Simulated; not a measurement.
# B_i (void) (−1) in a 108-atom cell of SiC (P6_3mc), part 2 of 2

One charge state (−1) of a interstitial in SiC (P6_3mc), run in a cell of 108 host atoms with 1 B put in.

Plane-wave PAW DFT, r2SCAN; relaxation and single points of a defect supercell at fixed charge in a uniform background.

So far: The structure; Relaxation, r2SCAN.

**2. Relaxation, r2SCAN (continued)**

Level of this step: plane-wave PAW DFT, r2SCAN; relaxation of all atoms of a defect supercell at fixed charge in a uniform background; PAW set soft_1.

Step by step:

```
step  energy less that of the first step (eV)  largest force component (eV/Å)
   1                                   0.0000                          2.7798
   2                                  -3.4650                          3.2139
   3                                  -5.1142                          1.9333
   4                                  -5.4068                          0.3949
   5                                  -5.4353                          0.1366
   6                                  -5.4386                          0.0571
   7                                  -5.4390                          0.0187
```

The atoms that moved most (Å, from the sites as typed, ahead of the random displacement, the mean shift of all atoms taken out):

```
atom      dx      dy      dz  length
B109  -0.012   0.007  -0.506   0.507
Si14  -0.018   0.120  -0.092   0.152
Si74  -0.112  -0.042  -0.092   0.151
 Si2   0.079  -0.044  -0.091   0.128
 C56  -0.086  -0.030   0.008   0.092
Si53  -0.077  -0.033   0.038   0.092
  C8  -0.016   0.090   0.007   0.091
 Si5  -0.011   0.081   0.038   0.090
```

The largest force component ends at 0.0187 eV/Å, within the tolerance of 0.02 eV/Å. The energy fell by 5.44 eV, counted from the randomly displaced start.

Neighbours of B109 at the end:

```
atom  distance (Å)
 C56         1.749
  C8         1.749
 C20         1.765
 Si2         2.209
Si74         2.215
Si14         2.217
Si17         2.255
Si53         2.262
 Si5         2.264
```

**3. Single point**

Defect states can disperse in a cell of this size, so the energy is taken again at a 2×2×2 shifted mesh, on the relaxed structure. This run also reports how far each state near the gap is spread, and the spin density at the nuclei.

The sampling is now a 2×2×2 shifted mesh.

Contents of qm1_M2.point/input.yaml:

```yaml
crystal:
  checkpoint: "../qm1_M2.relax.run"
  host: checkpoint
total_charge: -1
basis:
  ecutwfc: 500
  xc_grid: 2
hamiltonian:
  xc: r2scan
  pseudopotentials: { kind: paw, paw: { folder: soft_1 } }
kpoints:
  mp_grid: { grid: [2, 2, 2], shift: [0.5, 0.5, 0.5] }
magnetization:
  spin_polarized: true
  initial_magnetization: 2
  spin_locking: { lock_magnetization: hard }
scf:
  occupations: { method: fermi_dirac, width: 0.01 }
  max_iter: 80
output:
  forces: true
  eigenvalues: true
  charged_corrections:
    epsilon: [7.09, 7.09, 7.35]
    static_epsilon: [10.43, 10.43, 10.95]
    defect_position: [0.111111, 0.222222, 0.437048]
  eigenstates: { localisation: true }
  populations: true
  efg: {}
checkpoint:
  read: "../qm1_M2.relax.run"
  write: "../qm1_M2.point.run"
  compress: false
  write_wavefunctions: false
  write_every: 100000
```

On the command line:

```
dft run input.yaml --threads 4 --pin off --max-ram 15073MiB --backend cpu --events-out ev --progress --plain --runs-dir out
```

Numbers of over 12 decimals in the logs are rounded to 6 here.

The log of the run:

```text
[...]
crystal.checkpoint: the structure is that of <dir>, a `relax` run, at its step 7: its result, under r2scan at a charge of -1 e; 109 atoms read, 0 with a starting moment; crystal.structure_sha256 for this input is
[...]
Crystal: 109 atoms, lattice volume = 1116.095 Å³
Basis set: ecut = 500 eV, 28399 PW (Γ), exchange–correlation on 144×144×240 points (8 copies of the dense FFT grid, shifted against one another)
Bands: 328, of which v1, the nominal top of the filled ones, is band 218 counted from 1 (217 counted from 0)
Symmetry: 1 space group operations
[...]
k-points: 4 of 8 (time reversal used)
[...]
Stability of the state it starts from, as read at its close in the collinear treatment: not read, because the mixer in use, unlike msr1, does not test its closes by its own steps (another_mixer); its run was given moments
Starting moments: Σ|m| = 2 μB on 109 of 109 sites; this step starts from the density that it was given
[...]
SCF iter  11: F=-48269.432491 eV  HF=-48269.432491 eV  |F-HF|=1.11e-9  |Δ(HF+E_count)|=   6.93e-9  Δρ=7.45e-7 (↑7.45e-7 ↓7.19e-7)  dr2=1.81e-8  dr2_τ=6.80e-11  dr2_m=3.30e-10  M=2.000 μB ∫|m|=2.078 μB  ethr=1.20e-11  ⟨swp⟩=3.0  Hψ=5881  notcnv=0
SCF 1 converged in 11 iterations: F = -48269.432491 eV  dr2 = 1.81e-8
[...]
this state was not tested for a lower state beside it, because the mixer in use, unlike msr1, does not test its closes by its own steps (another_mixer; see scf.mixing.algorithm and scf.lower_state_search)
SCF converged after 11 iterations
Magnetization: 2.0000 μB (219.0000 up, 217.0000 down)
Absolute magnetization: 2.0830 μB (∫|ρ↑−ρ↓|, with the PAW one-centre terms)
[...]
Per-site moments (μB) at R_I (Å): [(0.00216901, 0.775132), (0.00745425, 0.755256), (0.00358326, 0.770480), [... 106 left out ...]
Free energy (F): -48269.432491 eV
[...]
Internal energy: -48269.431632 eV  (E = F + TS)
E sigma→0 (E₀):  -48269.432061 eV
Entropy (-TS):   -0.000859 eV (-0.008 meV/atom)
Fermi energy:    12.146755 (↑ 12.381206, ↓ 11.325677) eV
[...]
--- Forces (eV/Å), atoms counted from 1 ---
  atom   1  Si     0.07127585    -0.03866713    -0.08789015
  atom   2  Si    -0.13577492     0.06385400     0.11259182
  [... 2 atoms left out ...]
  atom   5  Si     0.03010747    -0.06193933     0.13642188
  [... 2 atoms left out ...]
  atom   8  C     -0.00124217     0.07538877     0.03187704
  [... 2 atoms left out ...]
  atom  11  C     -0.04035641     0.03406709    -0.12865457
  [... 5 atoms left out ...]
  atom  17  Si     0.00792779    -0.01538477     0.28193627
  [... 2 atoms left out ...]
  atom  20  C      0.15190997    -0.12280839    -0.14734681
  [... 2 atoms left out ...]
  atom  23  C      0.00391434    -0.00554055    -0.21903687
  [... 29 atoms left out ...]
  atom  53  Si     0.05639092     0.01553189     0.15833349
  [... 2 atoms left out ...]
  atom  56  C     -0.03625406    -0.03048683    -0.01003169
  [... 26 atoms left out ...]
  atom  83  C     -0.00171093     0.02880810    -0.21618893
  [... 25 atoms left out ...]
  atom 109  B      0.02521945    -0.01355679    -0.10385435
  max |Σ_I F_I| component: 1.68e-2 eV/Å
--- PAW observables at the nuclei: V_zz in 10²¹ V/m², potentials from the cell's mean, atoms counted from 1 ---
  [... 8 lines on atoms farther from the defect left out ...]
  atom   5  Si V_zz =    +2.389981   η = 0.6284   by run symmetry: allowed
            electrostatic potential = -1361.404998 V   contact ρ = 12850.484515 e/Å³   contact ρ_s (e/Å³): all electrons +0.007231, valence +0.007255
  [... 4 lines on atoms farther from the defect left out ...]
  atom   8  C  V_zz =    +1.597701   η = 0.4586   by run symmetry: allowed
[...]
atom  11  C  V_zz =    -0.160589   η = 0.2585   by run symmetry: allowed
[...]
atom  17  Si V_zz =    +2.171020   η = 0.5175   by run symmetry: allowed
[...]
atom  20  C  V_zz =    +1.673401   η = 0.4942   by run symmetry: allowed
[...]
atom  23  C  V_zz =    -0.225561   η = 0.3163   by run symmetry: allowed
[...]
atom  53  Si V_zz =    +2.354788   η = 0.6188   by run symmetry: allowed
[...]
atom  56  C  V_zz =    +1.605721   η = 0.4628   by run symmetry: allowed
[...]
atom  83  C  V_zz =    -0.228769   η = 0.2848   by run symmetry: allowed
[...]
atom 109  B  V_zz =    -2.305207   η = 0.0233   by run symmetry: allowed
[...]
F Makov-Payne    = n/a  (the rows are of the electrons' constant alone; dft place-levels tells what screens the charge)
[...]
--- Band table (eV; the first three rows and the last of 8) ---
[...]
[... further k-points left out ...]
--- Löwdin populations: 109 sites ---
  site symbol       q [e]    m [muB]
     0     Si      2.9407     0.0089
     1     Si      2.8697     0.0310
  [... 2 atoms left out ...]
     4     Si      2.9204     0.0094
  [... 2 atoms left out ...]
     7      C      4.8659     0.0177
  [... 2 atoms left out ...]
    10      C      4.9895     0.0112
  [... 5 atoms left out ...]
    16     Si      2.9232     0.0126
  [... 2 atoms left out ...]
    19      C      4.8717     0.0248
  [... 2 atoms left out ...]
    22      C      4.9857     0.0055
  [... 29 atoms left out ...]
    52     Si      2.9202     0.0094
  [... 2 atoms left out ...]
    55      C      4.8661     0.0178
  [... 26 atoms left out ...]
    82      C      4.9857     0.0054
  [... 25 atoms left out ...]
   108      B      3.2532     0.0464
  spilling = 0.011028 (of n_electrons = 436.000000)
```

The job ended after 7.7 min (4 threads of Arm Neoverse V2, shared host; peak memory 9.2 GiB; 30 min of CPU time).

Under r2SCAN at a 2×2×2 shifted mesh the largest force component on this structure is 0.28 eV/Å, so it isn't at rest in these settings.

From eigenstates.tsv, first k-point; energies on the run's zero. The participation number counts the atoms that a state is spread over, of 109; bands count from 0.

```
spin  band  energy (eV)  occupation  participation  largest share on  share
down   211        8.837        1.00           59.2               C95   0.04
down   212        8.957        1.00           69.9              C105   0.03
down   213        9.013        1.00           64.7               C33   0.04
down   214        9.092        1.00           70.8               C93   0.02
down   215        9.224        1.00           66.1               C93   0.03
down   216       10.700        1.00           10.7              B109   0.27
down   217       12.155        0.00           66.6              Si86   0.03
down   218       12.300        0.00           67.7              Si76   0.03
down   219       12.613        0.00           74.6              Si99   0.02
down   220       12.732        0.00           89.5              Si39   0.02
down   221       12.968        0.00           99.2              Si14   0.02
  up   213        8.999        1.00           64.4               C33   0.04
  up   214        9.077        1.00           70.4               C93   0.02
  up   215        9.214        1.00           65.5               C93   0.03
  up   216       10.658        1.00           10.8              B109   0.27
  up   217       11.999        1.00           61.2              Si86   0.03
  up   218       12.157        1.00           64.3              Si76   0.03
  up   219       12.548        0.00           71.1               Si3   0.03
  up   220       12.654        0.00           94.3              Si39   0.02
  up   221       12.873        0.00           98.9              Si14   0.02
  up   222       13.149        0.00           36.4              B109   0.10
  up   223       13.338        0.00           95.6              B109   0.02
```

Under r2SCAN at the first k-point of a 2×2×2 shifted mesh, the highest filled state is spin up, spread over 64 of 109 atoms, and the lowest empty one, 0.00 eV below it, is spin down, spread over 67 of 109 atoms.

Valence electrons by atom (Löwdin), nearest atoms first, with the excess over far atoms of the same element, which can also hold differences between inequivalent host sites (the log counts sites from 0):

```
atom  distance from the centre (Å)  electrons  excess
B109                          0.50      3.253       -
 C56                          1.93      4.866  -0.118
  C8                          1.93      4.866  -0.119
Si53                          1.96      2.920  -0.031
 Si5                          1.96      2.920  -0.031
 C20                          1.96      4.872  -0.113
Si17                          1.98      2.923  -0.028
 C11                          2.44      4.990   0.005
```

The atoms' spheres hold 0.41 of the 2 μB, none over 0.03 μB.

Isotropic hyperfine couplings from the contact spin densities (Fermi contact term with core polarisation, no dipolar part), the largest:

```
atom  isotope  distance from the centre (Å)  contact spin density (e/Å³)  A (MHz)
 C20      13C                          1.96                        0.327     27.3
Si50     29Si                          3.90                        0.382    -25.1
Si98     29Si                          3.90                        0.378    -24.9
Si86     29Si                          3.94                        0.374    -24.6
B109      11B                          0.50                        0.218     23.1
 C10      13C                          3.91                        0.272     22.7
 C56      13C                          1.93                        0.256     21.3
  C8      13C                          1.93                        0.255     21.2
 C96      13C                          8.00                        0.220     18.3
Si14     29Si                          2.52                        0.276    -18.2
```

From the caveats of place-levels on the r2SCAN run of this state at a 2×2×2 shifted mesh, each cut to its opening words:

- charge −1 (2 μB): it parts from the run at its places by a charge that spreads by about 3.5 Å along one vector (1.4 Å or more is wide), by its potential at epsilon [7.09, 7.09, [...]
- charge −1 (2 μB): its alignment with the host at atomic sites is doubtful: the mean over the far sites moves by -0.1719 eV from their farther parts to their nearer, more than [...]
- charge −1 (2 μB): the host's ions (past the first shell or, of a walk that freed a part, those that it held) aren't shown at rest: they stand up to 0.048 Å off their sites, 1.95 [...]
- charge −1 (2 μB): its sublattices stand up to 0.0358 Å off the host's, which by the two runs' forces adds about +0.03 eV to its energy against the host's, and moves the band [...]
- charge −1 (2 μB): its moments are held at its close (magnetization.spin_locking), by a field of 0.219 eV a Bohr magneton, and its energy and levels are of the state that this [...]
- charge −1 (2 μB): flagged: stability check not made

**4. Summary of results**

| Item | Value |
| --- | --- |
| charge | −1 |
| total moment | 2.00 μB, locked in the input |
| energy over the lowest state of this charge, uncorrected | 0.19 eV |
| energy gained in the first finished relaxation of this state as set up | 5.44 eV, from the start as set up |
| largest displacement from the places given at the start | 0.51 Å |
| neighbours of B109 | C 1.75, C 1.75, C 1.77, Si 2.21, Si 2.21, Si 2.22, Si 2.25, Si 2.26, Si 2.26 Å |
| highest filled state at the first k-point | spin up, spread over 64 of 109 atoms |
| lowest empty state at the first k-point | 0.00 eV below it, spin down, spread over 67 of 109 atoms |

**Reading.** At charge −1 the cell relaxes by 5.44 eV from its start (a figure that depends in part on that start) in its first finished relaxation; after the last one (r2SCAN) atoms stand up to 0.51 Å from the places given at the start; at the first k-point the highest filled state is spread over 64 of 109 atoms and the lowest empty one lies 0.00 eV below it. place-levels (r2SCAN) holds charge −1 at 0 μB (lowest) and 2 μB (0.19 eV over the lowest), and puts (0/−1) at 2.43 eV (with band filling) above the valence top, with a gap of 2.37 eV. Another run of this charge, with another spin or start, lies 0.19 eV lower under r2SCAN at a 2×2×2 shifted mesh, a margin that sampling or further relaxation can turn. The energy fell by 5.439 eV from the randomly displaced start; against the sites as typed, B109 ends farthest off, by 0.51 Å, once the mean shift is taken out. Under r2SCAN the spin or a carrier reads as spread out; as far as it is, those hyperfine couplings shrink as the cell grows and aren't those of a centre alone. Keep in mind: r2SCAN makes the gap too small and tends to spread out bound carriers; force components of up to 0.28 eV/Å remain in a run at the final settings.

[Logs are printed without paths, hosts, clocks, repeated set-up lines and the standing remarks that a program may print on its own settings, such as how far it seeks lower states.]

[Hosts, paths, dates, database ids (printed as entryN), source tags and the programs' standing remarks are cut or masked in the printed files.]

[A defect's name tells the site on which it was built; relaxed atoms can leave that site.]

[For some hosts the program warned that the k-mesh of the response run may be too coarse for force constants and the static dielectric constant; such warnings are not shown here.]
